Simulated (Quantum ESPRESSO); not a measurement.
# Grüneisen parameters and expansion of AlP (F-43m), part 3 of 8

Which modes of AlP drive its thermal expansion?

Experimental results on record:
- heat capacity C_P per formula unit 42 J/mol/K and bulk modulus 86 GPa near room temperature (given in “High-Throughput Prediction of Finite-Temperature Properties using the Quasi-Harmonic Approximation”, 2016, arXiv:1603.06924)

Quantum ESPRESSO 7.5; DFT LDA, scalar-relativistic, plane waves, PseudoDojo norm-conserving pseudopotentials.

So far. Step 2 (A first coarse run): The start is under -1.1 GPa at this level and looks like an insulator or semiconductor on this mesh. Step 3 (Finding the static equilibrium): After the last step pw.x solved the final cell once more on a basis chosen for it, which moves the energy without moving the atoms.

The database entry behind the starting cell differs from later determinations by our own check (0.1 to 0.3 % short, probably kX units), so it need not match the best structure at ambient conditions.

## Step 4: Self-consistent run

A tight ground state at this cell gives the energy of this member; its pressure is the stress at this cutoff, which can carry an offset from the finite basis.

Contents of scf.in:

```
 &control
    calculation='scf',
    prefix='x',
    outdir='./tmp',
    pseudo_dir='./pseudo',
    tprnfor=.true.,
    tstress=.true.,
 /
 &system
    ibrav=0,
    nat=2,
    ntyp=2,
    ecutwfc=48.0,
    occupations='fixed',
    nbnd=6,
 /
 &electrons
    conv_thr=1.0d-12,
    mixing_beta=0.7,
    electron_maxstep=100,
 /
ATOMIC_SPECIES
 Al     26.9815  Al.upf
 P      30.9738  P.upf
CELL_PARAMETERS angstrom
     0.000000000    2.713258308    2.713258308
     2.713258308    0.000000000    2.713258308
     2.713258308    2.713258308    0.000000000
ATOMIC_POSITIONS crystal
 Al     0.000000000   0.000000000   0.000000000
 P      0.250000000   0.250000000   0.250000000
K_POINTS automatic
 8 8 8 0 0 0
```

Run with:

```sh
$ OMP_NUM_THREADS=1 mpirun -n 8 pw.x -nk 8 -in scf.in > scf.out
```

The log of the run:

```text
[banner, memory and clock lines left out]
Program PWSCF v.7.5

     Message from routine setup:
     using ibrav=0 with symmetry is DISCOURAGED, use correct ibrav instead

     G-vector sticks info

     bravais-lattice index     =            0
     lattice parameter (alat)  =       7.2511  a.u.
     unit-cell volume          =     269.5877 (a.u.)^3
     number of atoms/cell      =            2
     number of atomic types    =            2
     number of electrons       =         8.00
     number of Kohn-Sham states=            6
     kinetic-energy cutoff     =      48.0000  Ry
     charge density cutoff     =     192.0000  Ry
     scf convergence threshold =      1.0E-12
     mixing beta               =       0.7000
     number of iterations used =            8  plain     mixing
     Exchange-correlation= SLA  PW   NOGX NOGC
                           (   1   4   0   0   0   0   0)

     celldm(1)=   7.251119  celldm(2)=   0.000000  celldm(3)=   0.000000
     celldm(4)=   0.000000  celldm(5)=   0.000000  celldm(6)=   0.000000

     crystal axes: (cart. coord. in units of alat)
               a(1) = (   0.000000   0.707107   0.707107 )
               a(2) = (   0.707107   0.000000   0.707107 )
               a(3) = (   0.707107   0.707107   0.000000 )

     reciprocal axes: (cart. coord. in units 2 pi/alat)
               b(1) = ( -0.707107  0.707107  0.707107 )
               b(2) = (  0.707107 -0.707107  0.707107 )
               b(3) = (  0.707107  0.707107 -0.707107 )

     PseudoPot. # 1 for Al read from file:
     ./pseudo/Al.upf
     Pseudo is Norm-conserving + core correction, Zval =  3.0
     Using radial grid of 1854 points,  6 beta functions with:
                l(1) =   0
                l(2) =   0
                l(3) =   1
                l(4) =   1
                l(5) =   2
                l(6) =   2

     PseudoPot. # 2 for P  read from file:
     ./pseudo/P.upf
     Pseudo is Norm-conserving + core correction, Zval =  5.0
     Using radial grid of 1298 points,  6 beta functions with:
                l(1) =   0
                l(2) =   0
                l(3) =   1
                l(4) =   1
                l(5) =   2
                l(6) =   2

     atomic species   valence    mass     pseudopotential
     Al                3.00    26.98150     Al( 1.00)
     P                 5.00    30.97380     P ( 1.00)

     24 Sym. Ops. (no inversion) found

   Cartesian axes

     site n.     atom                  positions (alat units)
         1        Al     tau(   1) = (   0.0000000   0.0000000   0.0000000  )
         2        P      tau(   2) = (   0.3535534   0.3535534   0.3535534  )

     number of k points=    29
                       cart. coord. in units 2pi/alat
        k(    1) = (   0.0000000   0.0000000   0.0000000), wk =   0.0039062
        k(    2) = (   0.0883883   0.0883883  -0.0883883), wk =   0.0312500
        k(    3) = (   0.1767767   0.1767767  -0.1767767), wk =   0.0312500
        k(    4) = (   0.2651650   0.2651650  -0.2651650), wk =   0.0312500
        k(    5) = (  -0.3535534  -0.3535534   0.3535534), wk =   0.0156250
        k(    6) = (   0.1767767   0.0000000   0.0000000), wk =   0.0234375
        k(    7) = (   0.2651650   0.0883883  -0.0883883), wk =   0.0937500
        k(    8) = (   0.3535534   0.1767767  -0.1767767), wk =   0.0937500
        k(    9) = (  -0.2651650  -0.4419417   0.4419417), wk =   0.0937500
        k(   10) = (  -0.1767767  -0.3535534   0.3535534), wk =   0.0937500
        k(   11) = (  -0.0883883  -0.2651650   0.2651650), wk =   0.0937500
        k(   12) = (   0.0000000  -0.1767767   0.1767767), wk =   0.0468750
        k(   13) = (   0.3535534   0.0000000   0.0000000), wk =   0.0234375
        k(   14) = (   0.4419417   0.0883883  -0.0883883), wk =   0.0937500
        k(   15) = (  -0.1767767  -0.5303301   0.5303301), wk =   0.0937500
        k(   16) = (  -0.0883883  -0.4419417   0.4419417), wk =   0.0937500
[...]
k(   22) = (   0.3535534   0.1767767   0.0000000), wk =   0.0937500
        k(   23) = (  -0.2651650  -0.4419417   0.6187184), wk =   0.1875000
        k(   24) = (  -0.1767767  -0.3535534   0.5303301), wk =   0.0937500
        k(   25) = (  -0.1767767  -0.5303301   0.7071068), wk =   0.0937500
        k(   26) = (  -0.0883883  -0.4419417   0.6187184), wk =   0.1875000
        k(   27) = (   0.0000000  -0.3535534   0.5303301), wk =   0.0937500
        k(   28) = (  -0.7071068   0.1767767  -0.0000000), wk =   0.0468750
        k(   29) = (  -0.7071068   0.3535534   0.0000000), wk =   0.0234375

     Dense  grid:    12039 G-vectors     FFT dimensions: (  32,  32,  32)

     Initial potential from superposition of free atoms

     starting charge       7.9977, renormalised to       8.0000
     Starting wfcs are    8 randomized atomic wfcs

     per-process dynamical memory:    10.8 Mb

     Self-consistent Calculation

     iteration #  1     ecut=    48.00 Ry     beta= 0.70
     Davidson diagonalization with overlap
     ethr =  1.00E-02,  avg # of iterations =  4.0

     total energy              =     -18.70110036 Ry
     estimated scf accuracy    <       0.09295655 Ry

     iteration #  2     ecut=    48.00 Ry     beta= 0.70
     Davidson diagonalization with overlap
     ethr =  1.16E-03,  avg # of iterations =  2.0

     total energy              =     -18.72251787 Ry
     estimated scf accuracy    <       0.01238038 Ry

     iteration #  3     ecut=    48.00 Ry     beta= 0.70
     Davidson diagonalization with overlap
     ethr =  1.55E-04,  avg # of iterations =  3.2

     total energy              =     -18.72435084 Ry
     estimated scf accuracy    <       0.00045384 Ry

     iteration #  4     ecut=    48.00 Ry     beta= 0.70
     Davidson diagonalization with overlap
     ethr =  5.67E-06,  avg # of iterations =  6.0

     total energy              =     -18.72441675 Ry
     estimated scf accuracy    <       0.00006940 Ry

     iteration #  5     ecut=    48.00 Ry     beta= 0.70
     Davidson diagonalization with overlap
     ethr =  8.68E-07,  avg # of iterations =  2.9

     total energy              =     -18.72443662 Ry
     estimated scf accuracy    <       0.00002642 Ry

     iteration #  6     ecut=    48.00 Ry     beta= 0.70
     Davidson diagonalization with overlap
     ethr =  3.30E-07,  avg # of iterations =  2.0

     total energy              =     -18.72444019 Ry
     estimated scf accuracy    <       0.00000033 Ry

     iteration #  7     ecut=    48.00 Ry     beta= 0.70
     Davidson diagonalization with overlap
     ethr =  4.07E-09,  avg # of iterations =  3.7

     total energy              =     -18.72444046 Ry
     estimated scf accuracy    <       0.00000002 Ry

     iteration #  8     ecut=    48.00 Ry     beta= 0.70
     Davidson diagonalization with overlap
     ethr =  2.76E-10,  avg # of iterations =  2.1

     total energy              =     -18.72444046 Ry
     estimated scf accuracy    <          9.5E-09 Ry

     iteration #  9     ecut=    48.00 Ry     beta= 0.70
     Davidson diagonalization with overlap
     ethr =  1.19E-10,  avg # of iterations =  2.0

     total energy              =     -18.72444046 Ry
     estimated scf accuracy    <          7.7E-11 Ry

     iteration # 10     ecut=    48.00 Ry     beta= 0.70
     Davidson diagonalization with overlap
     ethr =  9.58E-13,  avg # of iterations =  4.9

     total energy              =     -18.72444046 Ry
     estimated scf accuracy    <          9.2E-11 Ry

     iteration # 11     ecut=    48.00 Ry     beta= 0.70
     Davidson diagonalization with overlap
     ethr =  9.58E-13,  avg # of iterations =  2.5

     total energy              =     -18.72444046 Ry
     estimated scf accuracy    <          2.3E-12 Ry

     iteration # 12     ecut=    48.00 Ry     beta= 0.70
     Davidson diagonalization with overlap
     ethr =  1.00E-13,  avg # of iterations =  2.0

     End of self-consistent calculation

          k = 0.0000 0.0000 0.0000 (  1459 PWs)   bands (ev):

    -6.6046   5.0150   5.0150   5.0150   8.2613   9.5162

          k = 0.0884 0.0884-0.0884 (  1495 PWs)   bands (ev):

    -6.4280   3.7602   4.8625   4.8625   8.6675   9.8046

          k = 0.1768 0.1768-0.1768 (  1507 PWs)   bands (ev):

    -5.9294   1.7702   4.5615   4.5615   8.2642  10.1089

          k = 0.2652 0.2652-0.2652 (  1504 PWs)   bands (ev):

    -5.2542   0.0891   4.3223   4.3223   7.8803   9.9080

          k =-0.3536-0.3536 0.3536 (  1502 PWs)   bands (ev):

    -4.8667  -0.6461   4.2358   4.2358   7.7429   9.7604

          k = 0.1768 0.0000 0.0000 (  1491 PWs)   bands (ev):

    -6.3687   3.8810   4.5270   4.5270   8.8791   9.3754

          k = 0.2652 0.0884-0.0884 (  1503 PWs)   bands (ev):

    -5.9751   2.3459   4.1498   4.2201   8.6579   9.7563

          k = 0.3536 0.1768-0.1768 (  1497 PWs)   bands (ev):

    -5.3422   0.6460   3.7649   3.9380   8.4380   9.8432

          k =-0.2652-0.4419 0.4419 (  1512 PWs)   bands (ev):

    -4.7981  -0.4270   3.3853   3.9580   8.3456   9.6288

          k =-0.1768-0.3536 0.3536 (  1508 PWs)   bands (ev):

    -4.9347  -0.1781   3.2300   4.1936   8.5198   9.7291

          k =-0.0884-0.2652 0.2652 (  1516 PWs)   bands (ev):

    -5.5712   1.1783   3.3791   4.5592   8.8975  10.0635

          k = 0.0000-0.1768 0.1768 (  1498 PWs)   bands (ev):

    -6.1426   2.7836   3.9697   4.8692   9.2263   9.6560

          k = 0.3536 0.0000 0.0000 (  1491 PWs)   bands (ev):

    -5.6973   2.0784   3.6899   3.6899   7.7619   9.0031

          k = 0.4419 0.0884-0.0884 (  1515 PWs)   bands (ev):

    -5.1612   0.9729   3.0637   3.4220   7.6510   8.9040

          k =-0.1768-0.5303 0.5303 (  1515 PWs)   bands (ev):

    -4.5971   0.0139   2.2707   3.4267   7.6836  10.2521

          k =-0.0884-0.4419 0.4419 (  1515 PWs)   bands (ev):

    -4.5068  -0.0953   1.8262   3.6992   8.0251  11.1081

          k = 0.0000-0.3536 0.3536 (  1522 PWs)   bands (ev):

[...]
k = 0.5303-0.0000 0.0000 (  1524 PWs)   bands (ev):

[...]
k =-0.0884-0.6187 0.6187 (  1522 PWs)   bands (ev):

[...]
k = 0.0000-0.5303 0.5303 (  1514 PWs)   bands (ev):

[...]
k =-0.7071 0.0000 0.0000 (  1524 PWs)   bands (ev):

[...]
k = 0.3536 0.1768 0.0000 (  1520 PWs)   bands (ev):

[...]
k =-0.2652-0.4419 0.6187 (  1514 PWs)   bands (ev):

[...]
k =-0.1768-0.3536 0.5303 (  1514 PWs)   bands (ev):

[...]
k =-0.1768-0.5303 0.7071 (  1527 PWs)   bands (ev):

    -4.6483   0.3280   2.4343   2.9622   7.9000   8.8290

          k =-0.0884-0.4419 0.6187 (  1518 PWs)   bands (ev):

    -4.2730  -0.0319   1.7261   2.7880   8.2997  10.1943

          k = 0.0000-0.3536 0.5303 (  1525 PWs)   bands (ev):

    -4.4029   0.1070   1.5670   3.1236   8.7723  10.5713

          k =-0.7071 0.1768-0.0000 (  1520 PWs)   bands (ev):

    -4.1534  -0.2287   2.2841   2.4312   7.5472   8.5021

          k =-0.7071 0.3536 0.0000 (  1540 PWs)   bands (ev):

    -4.1261   0.0077   1.7369   2.1031   9.2486  10.9433

     highest occupied, lowest unoccupied level (ev):     5.0150    6.4346

!    total energy              =     -18.72444046 Ry
     estimated scf accuracy    <          9.4E-13 Ry

     The total energy is the sum of the following terms:
     one-electron contribution =       3.37548968 Ry
     hartree contribution      =       1.80787126 Ry
     xc contribution           =      -6.36027543 Ry
     ewald contribution        =     -17.54752597 Ry

     convergence has been achieved in  12 iterations

     Forces acting on atoms (cartesian axes, Ry/au):

     atom    1 type  1   force =    -0.00000000   -0.00000000    0.00000000
     atom    2 type  2   force =     0.00000000   -0.00000000   -0.00000000

     Total force =     0.000000     Total SCF correction =     0.000000

     Computing stress (Cartesian axis) and pressure

          total   stress  (Ry/bohr**3)                   (kbar)     P=       -0.00
  -0.00000000   0.00000000   0.00000000           -0.00        0.00        0.00
  -0.00000000  -0.00000000  -0.00000000           -0.00       -0.00       -0.00
   0.00000000  -0.00000000  -0.00000000            0.00       -0.00       -0.00

     XML data file, charge density, pseudopotentials, collected wavefunctions
```

Elapsed: 1.6 s, on 8 MPI ranks of Arm Neoverse V1, shared host.

On a basis chosen for the relaxed cell the pressure is 0 GPa, small enough for phonons.

[end of part 3 of 8]

[Logs are printed without paths, hosts, clocks, repeated set-up lines and the standing remarks that a program may print on its own settings, such as how far it seeks lower states.]

[Hosts, paths, dates, database ids (printed as entryN), source tags and the programs' standing remarks are cut or masked in the printed files.]

[A step with changed settings may run another functional than the one named; its input shows which.]

[Of the runs on displaced cells, only some may be shown.]
